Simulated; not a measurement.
# Bilayer T-SnSe2: surface electronic structure

Aim: the bands that angle-resolved photoemission would see on bilayer T-SnSe2, and the vacuum level.

Main program and level: unnamed code; DFT, PBEsol, plane-wave PAW, default files, scalar-relativistic, in the first sound run; inputs show where later runs differ.

## Step 1: Set-up

It takes space group P-3m1 (No. 164, trigonal). The conventional cell has a = 3.811 Å, b = 3.811 Å, c = 6.136 Å, α = 90.00°, β = 90.00°, γ = 120.00°. Sn has 6 Se at 2.68 Å nearest. Nearest to Se lie 3 Sn at 2.68 Å. Farther neighbours and most contacts between anions are not listed.

## Step 2: The crystal that the slab is cut from

The crystal itself, as given and without relaxation, is the reference for what the surface changes.

input.yaml reads:

```yaml
crystal:
  lattice:
    - [3.811, 0.0, 0.0]
    - [-1.9055, 3.3004228138, 0.0]
    - [0.0, 0.0, 6.136]
  atoms:
    - { symbol: Sn, position: [0.0, 0.0, 0.0] }
    - { symbol: Se, position: [0.6666666667, 0.3333333333, 0.751] }
    - { symbol: Se, position: [0.3333333333, 0.6666666667, 0.249] }
kpoints:
  mp_grid: { grid: [12, 12, 6] }
scf:
  occupations: { method: fermi_dirac, width: 0.02 }
  n_extra_bands: 12
hamiltonian:
  xc: pbesol
  pseudopotentials: { kind: paw }
output:
  forces: true
  stress: true
  efg: { contact_densities: true }
  dos:
    projected: true
    de: 0.05
    e_range: [-30, 12]
    nscf_kmesh: { grid: [12, 12, 8] }
```

Run with:

```bash
$ dft run input.yaml --threads 4 --pin off --max-ram 10240MiB --backend cpu --events-out ev --progress --plain --runs-dir out
```

Numbers of over 12 decimals in the logs are rounded to 6 here.

What it wrote:

```text
scf.n_extra_bands = 12 over 23 filled bands (N_el = 46.0): the run solves 35 bands
Sn: output.efg is read without spin–orbit coupling, which moves field gradients at and beside such atoms by some per cent and up to a factor of two; PAW files take it under magnetization.noncollinear and magnetization.spin_orbit
Engine: dft, aarch64-unknown-linux-gnu
Pseudopotentials: kind: paw
Pseudopotential: Sn, paw, valence charge 14, recommended cutoff 420 eV (normal), Sn.paw
Pseudopotential: Se, paw, valence charge 16, recommended cutoff 420 eV (normal), Se.paw
Functional definition: PBEsol
  exchange = pbesol_x
  correlation = pbesol_c
Crystal: 3 atoms, lattice volume = 77.178 Å³
Basis set: ecut = 420 eV, 1485 PW (Γ), exchange–correlation on 54×54×90 points (8 copies of the dense FFT grid, shifted against one another)
Bands: 35, of which v1, the nominal top of the filled ones, is band 23 counted from 1 (22 counted from 0)
Symmetry: 12 space group operations
Space group: P-3m1 (ITA 164), of the structure as read, at distance tolerance 4.3e-5 Å
k-points: 100 of 864
Non-local potential: Sn, projectors of the file, l = 0: 2, l = 1: 2, l = 2: 2, l = 3: 2
Non-local potential: Se, projectors of the file, l = 0: 2, l = 1: 2, l = 2: 3, l = 3: 1
PAW form: soft (Blöchl's): semilocal exchange-correlation on the pseudo side does not see the compensation charge
PAW frozen core: Sn, regenerated for the run's functional, and the local potential with it (the file was generated under x = pbe(κ = 0.804, μ = 0.219515), c = pbe(β = 0.066725))
PAW frozen core: Se, regenerated for the run's functional, and the local potential with it (the file was generated under x = pbe(κ = 0.804, μ = 0.219515), c = pbe(β = 0.066725))
PAW one-centre angular grid: Sn, 590 points (default); XC on 64 Gauss nodes
PAW one-centre angular grid: Se, 590 points (default); XC on 64 Gauss nodes
Initial density: superposition of atomic densities (neutral atoms: chi_scale 0, normalization atom), corrected by the library's trained network
Initial wavefunctions: pseudopotential atomic-orbital guess
Functional: x = pbesol(κ = 0.804, μ = 0.123457), c = pbesol(β = 0.046)
SCF iter   1: F=—  HF=-16799.187778 eV  |F-HF|=—  |Δ(HF+E_count)|=         —  Δρ=2.20e-3  dr2=3.57e-3  ethr=1.77e-3  ⟨swp⟩=6.2  Hψ=16000  notcnv=0  defer=166
preconditioner: auto → Resta (q_TF=auto, 2.503 Å⁻¹)  ε∞=2.2  [insulator: Δε(μ)=0.647 eV  Ē_g=19.853 eV  σ=0.020 eV  W_gap=1.00  n_scr=22 (ndim 8)  ℏωp=21.6 eV  f_vac=0.080  D(μ)=0.00/eV (n_scr^D=0)  ε∞_Penn≈2.2]
SCF iter   2: F=—  HF=-16799.184755 eV  |F-HF|=—  |Δ(HF+E_count)|=   3.02e-3  Δρ=1.12e-3  dr2=8.23e-4  ethr=7.76e-6  ⟨swp⟩=3.0  Hψ=7163  notcnv=0  defer=640
SCF iter   3: F=—  HF=-16799.184714 eV  |F-HF|=—  |Δ(HF+E_count)|=   4.09e-5  Δρ=3.32e-4  dr2=6.61e-5  ethr=1.79e-6  ⟨swp⟩=2.0  Hψ=4718  notcnv=0  defer=640
SCF iter   4: F=—  HF=-16799.184717 eV  |F-HF|=—  |Δ(HF+E_count)|=   2.74e-6  Δρ=1.29e-4  dr2=1.04e-5  ethr=1.44e-7  ⟨swp⟩=2.0  Hψ=4160  notcnv=0  defer=640
SCF iter   5: F=—  HF=-16799.184726 eV  |F-HF|=—  |Δ(HF+E_count)|=   9.23e-6  Δρ=2.19e-5  dr2=7.35e-7  ethr=2.26e-8  ⟨swp⟩=2.0  Hψ=3526  notcnv=0  defer=640
SCF iter   6: F=—  HF=-16799.184727 eV  |F-HF|=—  |Δ(HF+E_count)|=   3.62e-7  Δρ=8.58e-6  dr2=1.05e-7  ethr=2.17e-10  ⟨swp⟩=10.6  Hψ=19231  notcnv=0
SCF iter   7: F=-16799.184727 eV  HF=-16799.184727 eV  |F-HF|=1.53e-8  |Δ(HF+E_count)|=   7.55e-8  Δρ=2.58e-6  dr2=6.02e-9  ethr=2.17e-10  ⟨swp⟩=5.2  Hψ=11531  notcnv=0
SCF 1 converged in 7 iterations: F = -16799.184727 eV  dr2 = 6.02e-9
  greatest PAW one-centre occupation: 1.000 electrons in one spin orbital (limit 2), on the Se atom at site 2 (counted from 0), in its partial waves of l = 2
NSCF: frozen V_eff on 131 k-points
SCF converged after 7 iterations
Free energy (F): -16799.184727 eV
Harris-Foulkes:  -16799.184727 eV  (|F-HF|=1.53e-8)
Internal energy: -16799.184727 eV  (E = F + TS)
E sigma→0 (E₀):  -16799.184727 eV
Fermi energy:    8.356137 eV
--- Per-component energies (eV) ---
  E_band       = -864.130081
  E_kinetic    = 426.650553
  E_local      = -6108.113569  (includes V_loc(G=0)·N_el)
  E_nonlocal   = -1214.514530
  E_hartree    = 3125.455024
  E_xc         = -585.252284
  E_vxc        = -292.656071  (∫ρ·V_xc dr)
  E_paw        = -7805.515811  (= ΣΔE_a)
  E_vpaw       = 73.592963  (= ΣTr[D̂ρ^β])
  E_aug_tail   = -0.001230  (compensation charges beyond the density's cutoff)
  E_ewald      = -4640.194622
  E_core_change = 2.301741  (= ΣΔE_core)
  E_smearing   = -0.000000  (= −TS)
  E_closure    = 0.000000  (closes the sum)
  Σ components = -16799.184727   (vs F -16799.184727, Δ=0.00e0)
--- Forces (eV/Å), atoms counted from 1 ---
  atom   1  Sn     0.00000000    -0.00000000     0.00000000
  atom   2  Se    -0.00000000    -0.00000000    -0.60254674
  atom   3  Se     0.00000000     0.00000000     0.60254674
  max |Σ_I F_I| component: 1.11e-16 eV/Å
--- Stress (GPa, compression-positive) ---
        1.874439       0.000000      -0.000000
        0.000000       1.874439       0.000000
       -0.000000       0.000000       3.757572
  P = ⅓ Tr σ = 2.5022 GPa (25.022 kbar)
--- PAW observables at the nuclei: V_zz in 10²¹ V/m², potentials from the cell's mean, atoms counted from 1 ---
  atom   1  Sn V_zz =    +0.295979   η = 0.0000   by run symmetry: allowed
            electrostatic potential = -8170.445047 V   contact ρ = 1234538.363067 e/Å³
  atom   2  Se V_zz =    -9.951871   η = 0.0000   by run symmetry: allowed
            electrostatic potential = -4710.909273 V   contact ρ = 262406.852944 e/Å³
  atom   3  Se V_zz =    -9.951871   η = 0.0000   by run symmetry: allowed
            electrostatic potential = -4710.909273 V   contact ρ = 262406.852944 e/Å³
--- Band table (eV; the first three rows and the last of 100) ---
  k-point 0: bands = [... 19 lower, 7.2905, 7.6021, 7.6021, 7.9886, 8.9950, 10.8350, 12.5809, 12.5809, ... 8 higher]
  k-point 1: bands = [... 19 lower, 7.2614, 7.2948, 7.6469, 7.6469, 9.5441, 10.8411, 12.5097, 12.5097, ... 8 higher]
  k-point 2: bands = [... 19 lower, 7.2179, 7.2179, 7.7226, 7.7226, 10.1429, 10.8337, 12.3734, 12.3734, ... 8 higher]
  k-point 99: bands = [... 19 lower, 3.7372, 4.2368, 7.6196, 7.6196, 10.5108, 12.6531, 12.6531, 14.1685, ... 8 higher]
```

It took 8.5 s on 4 threads of Arm Neoverse V1, shared host; peak memory 0.56 GiB; 31 s of CPU time.

In the SCF lines HF is the Harris–Foulkes energy and dr2 the Hartree energy of the density residual, in eV; the loop may stop once dr2 is under the threshold and the program's other checks hold. Hψ counts applications of the Hamiltonian.

This step gave:

```
free energy                                    : -16799.1847 eV
Fermi energy                                   : 8.356 eV
symmetry operations                            : 12
pressure                                       : 2.502 GPa
gap on the k-mesh                              : 0.6484 eV
zero of energy                                 : valence-band maximum
share of occupied states in no projected shell : 0.0048 of the occupied states in the window
```

The DOS has structure finer than the step of the table below, so its rows give means over 2 eV, whole bins alone (the curve runs from -22.7 to 11.0 eV). Peaks (eV: height): total -21.1: 60, -11.8: 8.70; Se 4p -7.3: 0.983, -2.7: 1.96, -0.4: 4.91, 2.1: 1.18; Se 4s -11.8: 7.75; Sn 5p -4.4: 0.655, -2.7: 0.647, 4.5: 1.51, 5.3: 1.77; Sn 5s -13.8: 0.194, -11.8: 0.204, -7.3: 1.51, 2.1: 0.656.

The DOS by E, zero at the valence-band maximum; means over each step; values in states/eV/cell:

| E (eV) | total | Se 4p | Se 4s | Sn 5p | Sn 5s | Sn 4d |
| --- | --- | --- | --- | --- | --- | --- |
| -16 | 0 | 0 | 0 | 0 | 0 | 0 |
| -14 | 0.389 | 0.0177 | 0.249 | 0.0442 | 0.0767 | 2.5e-4 |
| -12 | 1.61 | 0.0206 | 1.32 | 0.217 | 0.0458 | 0.00957 |
| -10 | 0 | 0 | 0 | 0 | 0 | 0 |
| -8 | 0.447 | 0.160 | 0.0324 | 7.4e-4 | 0.251 | 4.2e-4 |
| -6 | 0.555 | 0.200 | 0.114 | 0.00197 | 0.236 | 3.7e-4 |
| -4 | 1.42 | 0.929 | 0.0525 | 0.408 | 0.00933 | 0.00180 |
| -2 | 2.10 | 1.67 | 0.0465 | 0.338 | 0.0173 | 0.00401 |
| 0 | 1.54 | 1.44 | 0.0106 | 0.0337 | 0.0238 | 0.00583 |
| 2 | 0.950 | 0.554 | 0.0102 | 0.0367 | 0.307 | 4.9e-4 |
| 4 | 1.15 | 0.257 | 0.0867 | 0.661 | 0.00634 | 1.2e-4 |
| 6 | 2.67 | 0.581 | 0.0505 | 0.959 | 0.00893 | 1.7e-4 |
| 8 | 1.23 | 0.0358 | 0.00357 | 0.0540 | 0.00351 | 0 |

Simulated valence spectra by photon energy, shown to 13 eV, since a deeper line would dwarf them at some energies; the 100 % can be that line's tail at the edge; this run's widths, added to any smearing of the DOS itself: Gaussian 0.1 eV, Lorentzian 0.05 eV plus 0.08 an eV of depth. Intensity against binding energy, zero at the valence-band maximum; values in % of the maximum within 13 eV:

| binding energy (eV) | 21.2 eV | 100 eV | 600 eV | 1486.7 eV | 8047.8 eV |
| --- | --- | --- | --- | --- | --- |
| -1.0 | 0.915 | 1.94 | 1.84 | 1.75 | 0.975 |
| -0.5 | 1.69 | 2.46 | 2.67 | 2.58 | 1.42 |
| 0.0 | 12.1 | 8.31 | 12.9 | 12.9 | 6.47 |
| 0.5 | 96.6 | 56.1 | 96.7 | 96.7 | 47.3 |
| 1.0 | 63.1 | 38.7 | 64.5 | 65.2 | 34.4 |
| 1.5 | 39.3 | 25.1 | 40.9 | 41.7 | 23.0 |
| 2.0 | 31.9 | 21.8 | 34.2 | 35.4 | 21.4 |
| 2.5 | 41.3 | 28.4 | 44.5 | 46.6 | 29.5 |
| 3.0 | 39.0 | 27.4 | 42.3 | 44.5 | 28.7 |
| 3.5 | 27.5 | 21.2 | 31.1 | 32.9 | 22.2 |
| 4.0 | 23.3 | 18.8 | 26.9 | 28.5 | 19.7 |
| 4.5 | 22.1 | 18.5 | 25.9 | 27.6 | 19.7 |
| 5.0 | 7.67 | 10.4 | 11.3 | 12.0 | 10.1 |
| 5.5 | 4.59 | 13.9 | 10.9 | 12.0 | 14.3 |
| 6.0 | 6.54 | 23.7 | 17.3 | 19.7 | 26.2 |
| 6.5 | 6.77 | 26.2 | 19.0 | 21.7 | 30.2 |
| 7.0 | 7.96 | 29.9 | 21.9 | 25.1 | 35.6 |
| 7.5 | 6.58 | 24.8 | 18.3 | 20.9 | 29.3 |
| 8.0 | 2.06 | 11.1 | 7.85 | 8.46 | 10.4 |
| 8.5 | 0.953 | 8.46 | 5.69 | 5.87 | 6.43 |
| 9.0 | 0.584 | 8.49 | 5.47 | 5.58 | 5.90 |
| 9.5 | 0.410 | 9.68 | 6.02 | 6.19 | 6.73 |
| 10.0 | 0.310 | 12.2 | 7.30 | 7.69 | 8.96 |
| 10.5 | 0.246 | 17.2 | 9.94 | 10.9 | 13.9 |
| 11.0 | - | 29.3 | 16.2 | 18.5 | 26.1 |
| 11.5 | - | 62.9 | 33.6 | 40.1 | 60.9 |
| 12.0 | - | 99.5 | 52.9 | 63.9 | 99.5 |
| 12.5 | - | 81.8 | 44.2 | 53.1 | 81.3 |

Maxima picked by a test of local sharpness, so broad peaks and shoulders can be missing; peaks within 0.45 eV of a curve's cut are left out. Valence peaks, by row:

| photon energy (eV) | binding energy (eV) | height (% of the maximum within 13 eV) | main shell | its share (%) |
| --- | --- | --- | --- | --- |
| 21.2 | 7.223 | 8.578 | Se 4p | 99.27 |
| 21.2 | 4.273 | 24.86 | Se 4p | 86.7 |
| 21.2 | 2.723 | 44.02 | Se 4p | 90.65 |
| 21.2 | 0.4732 | 100 | Se 4p | 99.49 |
| 100 | 21.17 | 713 | Sn 4d | 99.85 |
| 100 | 12.02 | 100 | Se 4s | 88.88 |
| 100 | 7.223 | 31.39 | Sn 5s | 53.28 |
| 100 | 4.273 | 19.97 | Se 4p | 54.92 |
| 100 | 2.723 | 30.14 | Se 4p | 67.33 |
| 100 | 0.4732 | 57.81 | Se 4p | 87.54 |
| 600 | 21.17 | 493.4 | Sn 4d | 99.85 |
| 600 | 12.02 | 53.13 | Se 4s | 82.72 |
| 600 | 7.223 | 23.2 | Sn 5s | 39.99 |
| 600 | 4.273 | 28.67 | Se 4p | 71.79 |
| 600 | 2.723 | 47.35 | Se 4p | 80.46 |
| 600 | 0.4732 | 100 | Se 4p | 94.98 |
| 1487 | 21.17 | 392.6 | Sn 4d | 99.78 |
| 1487 | 12.02 | 64.25 | Se 4s | 86.06 |
| 1487 | 7.223 | 26.6 | Sn 5s | 45.57 |
| 1487 | 4.273 | 30.56 | Se 4p | 67.46 |
| 1487 | 2.723 | 49.74 | Se 4p | 76.71 |
| 1487 | 0.4732 | 100 | Se 4p | 95.12 |
| 8048 | 21.17 | 78.22 | Sn 4d | 98.53 |
| 8048 | 12.02 | 100 | Se 4s | 93.71 |
| 8048 | 7.223 | 37.94 | Sn 5s | 68.37 |
| 8048 | 4.323 | 21.3 | Se 4p | 45.23 |
| 8048 | 2.723 | 31.65 | Se 4p | 56.7 |
| 8048 | 0.4732 | 48.67 | Se 4p | 91.93 |

The spectra weight each projected shell by its atomic cross section (Dirac–Hartree–Slater) and angular factor, for linear light with the analyser at 0° from the polarisation. Broadening, on top of any smearing of the DOS itself: a Gaussian of 0.1 eV and a Lorentzian of 0.05 eV plus 0.08 times the binding energy (full widths), Fermi edge at 77 K. Curves are cut 10 eV under the photon energy, above any shell that the free atom's threshold puts out of reach, or at the lower edge of the window: 10.8 eV at 21.2 eV, 22.8 eV at 100 eV, 22.8 eV at 600 eV, 22.8 eV at 1486.7 eV and 22.8 eV at 8047.8 eV. Dipole terms alone, which is rough above 3 keV; no background, satellites or final-state effects.

Share of each shell in the spectrum's area (%), by photon energy:

| shell | 21.2 eV | 100 eV | 600 eV | 1486.7 eV | 8047.8 eV |
| --- | --- | --- | --- | --- | --- |
| Sn 5s | 0.0 | 1.8 | 1.4 | 2.1 | 9.9 |
| Sn 5p | 5.4 | 0.4 | 1.2 | 1.8 | 4.3 |
| Sn 4d | 0.0 | 82.6 | 78.3 | 71.8 | 31.7 |
| Se 4s | 0.0 | 10.5 | 7.1 | 10.3 | 39.3 |
| Se 4p | 94.6 | 4.7 | 12.1 | 14.0 | 14.8 |

Cross sections used, in Mb an electron:

| shell | 21.2 eV | 100 eV | 600 eV | 1486.7 eV | 8047.8 eV |
| --- | --- | --- | --- | --- | --- |
| Sn 5s | 0.0091 | 0.032 | 0.0029 | 6.1e-4 | 2.4e-5 |
| Sn 5p | 0.64 | 0.012 | 0.0017 | 3.7e-4 | 7.9e-6 |
| Sn 4d | - | 0.20 | 0.029 | 0.0037 | 1.7e-5 |
| Se 4s | - | 0.065 | 0.0052 | 0.0011 | 3.3e-5 |
| Se 4p | 2.0 | 0.027 | 0.0041 | 6.9e-4 | 7.5e-6 |

[end of part 1 of 4]

[Logs are printed without paths, hosts, clocks, repeated set-up lines and the standing remarks that a program may print on its own settings, such as how far it seeks lower states.]

[Hosts, paths, dates, database ids (printed as entryN), source tags and the programs' standing remarks are cut or masked in the printed files.]

[Maps of the electrostatic potential energy from the program leave out the sawtooth potential of an applied field or a dipole correction, so their vacuum need not be flat; work functions include it.]
